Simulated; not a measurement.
**Sn_Si (0) in a 54-atom cell of Si (Fd-3m)**

Wanted: the geometry of Sn_Si at charge 0 in Si (Fd-3m), and the states that it brings. We take a cell of 54 host atoms with 1 Si taken out and 1 Sn put in.

Method: plane-wave PAW DFT, r2SCAN; relaxation and single points of a defect supercell.

## Step 1: Set-up

The cell holds 54 atoms: 53 Si and 1 Sn. Its edges and angles: a = 11.548 Å, b = 11.548 Å, c = 11.548 Å, α = 60.0°, β = 60.0°, γ = 60.0°. It derives from Si (space group Fd-3m). Nearest the centre at fractional (0.500, 0.500, 0.500): Sn28 at 0.00 Å, Si21 at 2.36 Å, Si9 at 2.36 Å, Si25 at 2.36 Å, Si27 at 2.36 Å, Si22 at 3.85 Å, Si10 at 3.85 Å, Si26 at 3.85 Å.

Structure file:

```xyz
54
Lattice="0.0000 8.1656 8.1656 8.1656 0.0000 8.1656 8.1656 8.1656 0.0000" Properties=species:S:1:pos:R:3 pbc="T T T"
Si    4.0828    4.0828    4.0828
Si    2.7219    2.7219    2.7219
Si    6.8046    6.8046    4.0828
Si    5.4437    5.4437    2.7219
Si    9.5265    9.5265    4.0828
Si    8.1656    8.1656    2.7219
Si    6.8046    4.0828    6.8046
Si    5.4437    2.7219    5.4437
Si    9.5265    6.8046    6.8046
Si    8.1656    5.4437    5.4437
Si   12.2483    9.5265    6.8046
Si   10.8874    8.1656    5.4437
Si    9.5265    4.0828    9.5265
Si    8.1656    2.7219    8.1656
Si   12.2483    6.8046    9.5265
Si   10.8874    5.4437    8.1656
Si   14.9702    9.5265    9.5265
Si   13.6093    8.1656    8.1656
Si    4.0828    6.8046    6.8046
Si    2.7219    5.4437    5.4437
Si    6.8046    9.5265    6.8046
Si    5.4437    8.1656    5.4437
Si    9.5265   12.2483    6.8046
Si    8.1656   10.8874    5.4437
Si    6.8046    6.8046    9.5265
Si    5.4437    5.4437    8.1656
Si    9.5265    9.5265    9.5265
Sn    8.1656    8.1656    8.1656
Si   12.2483   12.2483    9.5265
Si   10.8874   10.8874    8.1656
Si    9.5265    6.8046   12.2483
Si    8.1656    5.4437   10.8874
Si   12.2483    9.5265   12.2483
Si   10.8874    8.1656   10.8874
Si   14.9702   12.2483   12.2483
Si   13.6093   10.8874   10.8874
Si    4.0828    9.5265    9.5265
Si    2.7219    8.1656    8.1656
Si    6.8046   12.2483    9.5265
Si    5.4437   10.8874    8.1656
Si    9.5265   14.9702    9.5265
Si    8.1656   13.6093    8.1656
Si    6.8046    9.5265   12.2483
Si    5.4437    8.1656   10.8874
Si    9.5265   12.2483   12.2483
Si    8.1656   10.8874   10.8874
Si   12.2483   14.9702   12.2483
Si   10.8874   13.6093   10.8874
Si    9.5265    9.5265   14.9702
Si    8.1656    8.1656   13.6093
Si   12.2483   12.2483   14.9702
Si   10.8874   10.8874   13.6093
Si   14.9702   14.9702   14.9702
Si   13.6093   13.6093   13.6093
```

Screening for the image-charge correction: ε∞ = 13.31, ε0 = 13.31, computed on the host (DFPT, PBEsol).

The cell's shortest repeat is 11.5 Å.

## Step 2: Relaxation, r2SCAN

Random displacements of about 0.08 Å break the site symmetry at the start, so that the relaxation can reach a distorted minimum if there is one. Forces are taken at the zone centre alone.

Contents of q0.relax/input.yaml:

```yaml
crystal:
  lattice:
    - [0.0, 2.7218512, 2.7218512]
    - [2.7218512, 0.0, 2.7218512]
    - [2.7218512, 2.7218512, 0.0]
  atoms:
    - { symbol: Si, position: [0.75, 0.75, 0.75] }
    - { symbol: Si, position: [0.5, 0.5, 0.5] }
  supercell: [3, 3, 3]
  defects: [{ substitution: { at: 27, symbol: Sn } }]
basis:
  ecutwfc: 500
  xc_grid: 2
hamiltonian:
  xc: r2scan
kpoints:
  mp_grid: { grid: [1, 1, 1] }
scf:
  occupations: { method: fixed }
  max_iter: 80
output:
  forces: true
  charged_corrections: { epsilon: 13.31, static_epsilon: 13.31 }
relax:
  f_tol: 0.02
  max_steps: 80
  random_displacement: { amplitude: 0.08, seed: 3290 }
checkpoint:
  write: "../q0.relax.run"
  compress: false
  write_wavefunctions: true
  write_every: 100000
```

Launch:

```console
$ dft run input.yaml --threads 4 --pin off --max-ram 6594MiB --backend cpu --events-out ev --progress --plain --runs-dir out
```

Numbers of over 12 decimals in the logs are rounded to 6 here.

Log:

```text
[... repeated set-up lines and file paths are left out, and long positions are rounded to six places ...]
Engine: dft, aarch64-unknown-linux-gnu
Pseudopotentials: kind: paw
Pseudopotential: Si, paw, valence charge 4, recommended cutoff 500 eV (meta_gga), Si.paw
Pseudopotential: Sn, paw, valence charge 14, recommended cutoff 500 eV (meta_gga), Sn.paw
Functional definition: r2SCAN
  parameter k0 = 0.174
  parameter k1 = 0.065
  parameter a1 = 4.9479
  exchange = r2scan_x(k0 = k0, k1 = k1, a1 = a1)
  correlation = r2scan_c
Crystal: 54 atoms, lattice volume = 1088.897 Å³
Basis set: ecut = 500 eV, 27581 PW (Γ), exchange–correlation on 180×180×180 points (8 copies of the dense FFT grid, shifted against one another)
Bands: 167, of which v1, the nominal top of the filled ones, is band 113 counted from 1 (112 counted from 0)
Symmetry: 1 space group operations
k-points: 1
Non-local potential: Si, projectors of the file, l = 0: 2, l = 1: 2, l = 2: 2
Non-local potential: Sn, projectors of the file, l = 0: 2, l = 1: 2, l = 2: 2, l = 3: 2
PAW form: soft (Blöchl's): semilocal exchange-correlation on the pseudo side does not see the compensation charge
PAW frozen core: Si, regenerated for the run's functional (the file was generated under x = pbe(κ = 0.804, μ = 0.219515), c = pbe(β = 0.066725))
PAW frozen core: Sn, regenerated for the run's functional (the file was generated under x = pbe(κ = 0.804, μ = 0.219515), c = pbe(β = 0.066725))
PAW one-centre angular grid: Si, 302 points (default); XC on 160 Gauss nodes
PAW one-centre angular grid: Sn, 590 points (default); XC on 249 of its mesh's 2787 points in the sphere
Initial density: superposition of atomic densities (neutral atoms: chi_scale 0, normalization atom), corrected by the library's trained network
Initial wavefunctions: pseudopotential atomic-orbital guess
Functional: x = r2scan, c = r2scan; τ floored in thin density (d = 2e-4 eV/Å³)
SCF iter   1: F=—  HF=-39887.832437 eV  |F-HF|=—  |Δ(HF+E_count)|=         —  Δρ=7.30e-3  dr2=5.35e-1  dr2_τ=4.38e-1  ethr=1.77e-3  ⟨swp⟩=5.0  Hψ=580  notcnv=0  defer=49
preconditioner: auto → Resta (q_TF=auto, 2.099 Å⁻¹)  ε∞=5.4  [insulator: Δε(μ)=0.626 eV  Ē_g=7.866 eV  n_scr=168 (ndim 8)  ℏωp=16.5 eV  f_vac=0.000  ε∞_Penn≈5.4]
SCF iter   2: F=—  HF=-39888.412992 eV  |F-HF|=—  |Δ(HF+E_count)|=   5.81e-1  Δρ=4.64e-3  dr2=2.12e-1  dr2_τ=9.76e-4  ethr=2.37e-4  ⟨swp⟩=3.0  Hψ=286  notcnv=0  defer=51
SCF iter   3: F=—  HF=-39888.413038 eV  |F-HF|=—  |Δ(HF+E_count)|=   4.59e-5  Δρ=4.93e-4  dr2=2.73e-3  dr2_τ=5.21e-5  ethr=9.39e-5  ⟨swp⟩=3.0  Hψ=199  notcnv=0  defer=52
SCF iter   4: F=—  HF=-39888.413820 eV  |F-HF|=—  |Δ(HF+E_count)|=   7.82e-4  Δρ=2.50e-4  dr2=6.19e-4  dr2_τ=4.82e-6  ethr=1.21e-6  ⟨swp⟩=2.0  Hψ=222  notcnv=0  defer=52
SCF iter   5: F=—  HF=-39888.414006 eV  |F-HF|=—  |Δ(HF+E_count)|=   1.86e-4  Δρ=5.27e-5  dr2=3.11e-5  dr2_τ=1.19e-6  ethr=2.74e-7  ⟨swp⟩=2.0  Hψ=230  notcnv=0  defer=52
SCF iter   6: F=-39888.414010 eV  HF=-39888.414009 eV  |F-HF|=6.44e-7  |Δ(HF+E_count)|=   3.22e-6  Δρ=1.00e-5  dr2=8.26e-7  dr2_τ=2.09e-8  ethr=4.42e-9  ⟨swp⟩=5.0  Hψ=546  notcnv=0
SCF 1 converged in 6 iterations: F = -39888.414010 eV  dr2 = 8.26e-7
  greatest PAW one-centre occupation: 0.989 electrons in one spin orbital (limit 2), on the Sn atom at site 27 (counted from 0), in its partial waves of l = 2
relax step   1: F+E_penalty+E_count = -39888.41400977 eV  Δ(F+E_penalty+E_count) = +0.000e0 eV  max|allowed force component| = 3.964e0 eV/Å  Δτ_max = 0.0000 Å  (6 SCF iters, dr2 threshold 1.00e-5 eV, accepted)
[... the SCF cycles and remarks between the steps are left out from here to the last step ...]
relax step   2: F+E_penalty+E_count = -39891.70469803 eV  Δ(F+E_penalty+E_count) = -3.291e0 eV  max|allowed force component| = 6.777e-1 eV/Å  Δτ_max = 0.1949 Å  (5 SCF iters, dr2 threshold 1.00e-4 eV, accepted)
relax step   3: F+E_penalty+E_count = -39891.97760329 eV  Δ(F+E_penalty+E_count) = -2.729e-1 eV  max|allowed force component| = 6.453e-2 eV/Å  Δτ_max = 0.0536 Å  (5 SCF iters, dr2 threshold 2.87e-5 eV, accepted)
SCF iter   1: F=—  HF=-39891.978727 eV  |F-HF|=—  |Δ(HF+E_count)|=         —  Δρ=3.29e-4  dr2=1.07e-3  dr2_τ=8.37e-5  ethr=6.60e-6  ⟨swp⟩=6.0  Hψ=427  notcnv=0  defer=51
SCF iter   2: F=—  HF=-39891.979072 eV  |F-HF|=—  |Δ(HF+E_count)|=   3.45e-4  Δρ=1.91e-4  dr2=2.95e-4  dr2_τ=1.01e-6  ethr=4.73e-7  ⟨swp⟩=2.0  Hψ=288  notcnv=0  defer=48
SCF iter   3: F=—  HF=-39891.979060 eV  |F-HF|=—  |Δ(HF+E_count)|=   1.20e-5  Δρ=2.70e-5  dr2=6.65e-6  dr2_τ=1.53e-7  ethr=1.31e-7  ⟨swp⟩=2.0  Hψ=163  notcnv=0  defer=48
SCF iter   4: F=—  HF=-39891.979472 eV  |F-HF|=—  |Δ(HF+E_count)|=   4.12e-4  Δρ=5.26e-6  dr2=3.06e-7  dr2_τ=9.69e-9  ethr=2.94e-9  ⟨swp⟩=2.0  Hψ=232  notcnv=0  defer=48
SCF iter   5: F=-39891.979472 eV  HF=-39891.979472 eV  |F-HF|=2.69e-9  |Δ(HF+E_count)|=   1.80e-7  Δρ=1.22e-6  dr2=1.94e-8  dr2_τ=1.11e-9  ethr=4.42e-11  ⟨swp⟩=4.0  Hψ=504  notcnv=0
SCF 4 converged in 5 iterations: F = -39891.979472 eV  dr2 = 1.94e-8
relax step   4: F+E_penalty+E_count = -39891.97947170 eV  Δ(F+E_penalty+E_count) = -1.868e-3 eV  max|allowed force component| = 1.343e-3 eV/Å  Δτ_max = 0.0089 Å  (5 SCF iters, accepted)
NSCF: frozen V_eff on 1 k-points
the band table was solved once a step of the walk had ended and its energy, with any forces and stress, was formed, with the checks that follow a solve (1072 applications of the Hamiltonian). They found nothing against the state; [...]
iter 1 solved again at ethr=8.58e-12 eV; its pass at ethr=3.10e-3 eV (dr2=1.94e-8 eV) is discarded
SCF iter   1: F=—  HF=-39891.979472 eV  |F-HF|=—  |Δ(HF+E_count)|=         —  Δρ=1.22e-6  dr2=1.94e-8  dr2_τ=1.10e-9  ethr=8.58e-12  ⟨swp⟩=1.0  Hψ=467  notcnv=0
SCF iter   2: F=-39891.979472 eV  HF=-39891.979472 eV  |F-HF|=4.98e-9  |Δ(HF+E_count)|=   4.11e-9  Δρ=6.89e-7  dr2=5.68e-9  dr2_τ=8.77e-11  ethr=8.58e-12  ⟨swp⟩=4.0  Hψ=398  notcnv=0
SCF 5 converged in 2 iterations: F = -39891.979472 eV  dr2 = 5.68e-9
NSCF: frozen V_eff on 1 k-points
the band table was solved once a step of the walk had ended and its energy, with any forces and stress, was formed, with the checks that follow a solve (643 applications of the Hamiltonian). They found nothing against the state; [...]
SCF converged after 2 iterations
Free energy (F): -39891.979472 eV
Harris-Foulkes:  -39891.979472 eV  (|F-HF|=4.98e-9)
Internal energy: -39891.979472 eV  (E = F + TS)
E sigma→0 (E₀):  -39891.979472 eV
Fermi energy:    6.387055 eV
--- Per-component energies (eV) ---
  E_band       = 91.676231
  E_kinetic    = 2381.860665
  E_local      = -3080.182287  (includes V_loc(G=0)·N_el)
  E_nonlocal   = 1290.199324
  E_hartree    = 1325.269446
  E_xc         = -3110.776983
  E_vxc        = -2749.518802  (∫ρ·V_xc dr)
  E_paw        = -31704.972836  (= ΣΔE_a)
  E_vpaw       = -510.547176  (= ΣTr[D̂ρ^β])
  E_aug_tail   = 0.000214  (compensation charges beyond the density's cutoff)
  E_vtau       = 109.325642  (kinetic-family band-sum trace: ∫τ·v_τ [+ j·A + Jᵃ·Aᵃ] dr)
  E_ewald      = -6990.061387
  E_core_change = -3.315628  (= ΣΔE_core)
  E_smearing   = -0.000000  (= −TS)
  E_closure    = -0.000000  (closes the sum)
  Σ components = -39891.979472   (vs F -39891.979472, Δ=0.00e0)
--- Forces (eV/Å), atoms counted from 1 ---
  atom   1  Si     0.00016401     0.00000711    -0.00015586
  atom   2  Si    -0.00018657     0.00001815    -0.00017066
  [... 6 atoms left out ...]
  atom   9  Si    -0.00000624     0.00092011     0.00093460
  [... 11 atoms left out ...]
  atom  21  Si     0.00065823    -0.00095725     0.00151146
  [... 3 atoms left out ...]
  atom  25  Si     0.00086230     0.00017287    -0.00029417
  [... 1 atom left out ...]
  atom  27  Si    -0.00075697    -0.00062666    -0.00020573
  atom  28  Sn     0.00010384     0.00014869     0.00038209
  [... 1 atom left out ...]
  atom  30  Si    -0.00014300    -0.00005811     0.00113853
  [... 1 atom left out ...]
  atom  32  Si    -0.00053431     0.00011687    -0.00010388
  [... 1 atom left out ...]
  atom  34  Si    -0.00003576     0.00088639     0.00000639
  [... 5 atoms left out ...]
  atom  40  Si    -0.00017996     0.00011148    -0.00113163
  [... 3 atoms left out ...]
  atom  44  Si    -0.00011914    -0.00059075    -0.00048293
  [... 10 atoms left out ...]
  max |Σ_I F_I| component: 8.60e-3 eV/Å
--- Band table (eV) ---
  k-point 0: bands = ["-15.1914", "-15.1913", "-15.1913", "-15.1245", [... 159 left out ...] "10.2445", "10.2897", "12.3864", "12.4710"]
--- Relaxed structure (4 steps of the walk, 4 accepted, 0 SCFs on fresh bases) ---
  F+E_penalty+E_count = -39891.97947170 eV   max|allowed force component| = 1.343e-3 eV/Å
  atoms:
    - { symbol: Si, position: [0.250600, 0.250698, 0.249799] }
    - { symbol: Si, position: [0.167224, 0.167325, 0.166436] }
    [... 6 atoms left out ...]
    - { symbol: Si, position: [0.234292, 0.589441, 0.588547] }
    [... 11 atoms left out ...]
    - { symbol: Si, position: [0.589350, 0.234348, 0.588619] }
    [... 3 atoms left out ...]
    - { symbol: Si, position: [0.589376, 0.589424, 0.233532] }
    [... 1 atom left out ...]
    - { symbol: Si, position: [0.589329, 0.589438, 0.588589] }
    - { symbol: Sn, position: [0.500585, 0.500644, 0.499828] }
    [... 1 atom left out ...]
    - { symbol: Si, position: [0.500734, 0.500828, 0.835418] }
    [... 1 atom left out ...]
    - { symbol: Si, position: [0.500780, 0.836252, 0.163910] }
    [... 1 atom left out ...]
    - { symbol: Si, position: [0.500761, 0.836264, 0.499957] }
    [... 5 atoms left out ...]
    - { symbol: Si, position: [0.836178, 0.164819, 0.499966] }
    [... 3 atoms left out ...]
    - { symbol: Si, position: [0.836203, 0.500873, 0.163891] }
    [... 10 atoms left out ...]
```

Elapsed: 40 s, on 4 threads of Arm Neoverse V2, shared host; peak memory 1.5 GiB; 2.5 min of CPU time.

Relaxation path:

| step | energy less that of the first step (eV) | largest force component (eV/Å) |
| --- | --- | --- |
| 1 | 0.0000 | 3.9638 |
| 2 | -3.2907 | 0.6777 |
| 3 | -3.5636 | 0.0645 |
| 4 | -3.5655 | 0.0013 |

The atoms that moved most (Å, from the sites as typed, ahead of the random displacement, the mean shift of all atoms taken out):

| atom | dx | dy | dz | length |
| --- | --- | --- | --- | --- |
| Si21 | -0.089 | 0.089 | -0.089 | 0.154 |
| Si9 | 0.088 | -0.089 | -0.089 | 0.154 |
| Si25 | -0.089 | -0.088 | 0.089 | 0.153 |
| Si27 | 0.089 | 0.089 | 0.088 | 0.153 |
| Si24 | -0.002 | 0.020 | -0.020 | 0.028 |
| Si10 | 0.002 | -0.020 | -0.020 | 0.028 |
| Si22 | -0.020 | 0.003 | -0.020 | 0.028 |
| Si44 | -0.020 | -0.003 | 0.020 | 0.028 |

The largest force component ends at 0.0013 eV/Å, within the tolerance of 0.02 eV/Å. The energy fell by 3.57 eV, counted from the randomly displaced start.

Neighbours of Sn28 at the end:

| atom | distance (Å) |
| --- | --- |
| Si9 | 2.511 |
| Si21 | 2.511 |
| Si25 | 2.511 |
| Si27 | 2.511 |
| Si40 | 3.877 |
| Si12 | 3.877 |
| Si22 | 3.877 |
| Si26 | 3.877 |
| Si16 | 3.877 |
| Si24 | 3.877 |
| Si46 | 3.877 |
| Si30 | 3.877 |
| Si10 | 3.877 |
| Si32 | 3.877 |
| Si34 | 3.877 |
| Si44 | 3.878 |

(Part 1 of 2 ends here.)

[Logs are printed without paths, hosts, clocks, repeated set-up lines and the standing remarks that a program may print on its own settings, such as how far it seeks lower states.]

[Hosts, paths, dates, database ids (printed as entryN), source tags and the programs' standing remarks are cut or masked in the printed files.]

[A defect's name tells the site on which it was built; relaxed atoms can leave that site.]

[For some hosts the program warned that the k-mesh of the response run may be too coarse for force constants and the static dielectric constant; such warnings are not shown here.]
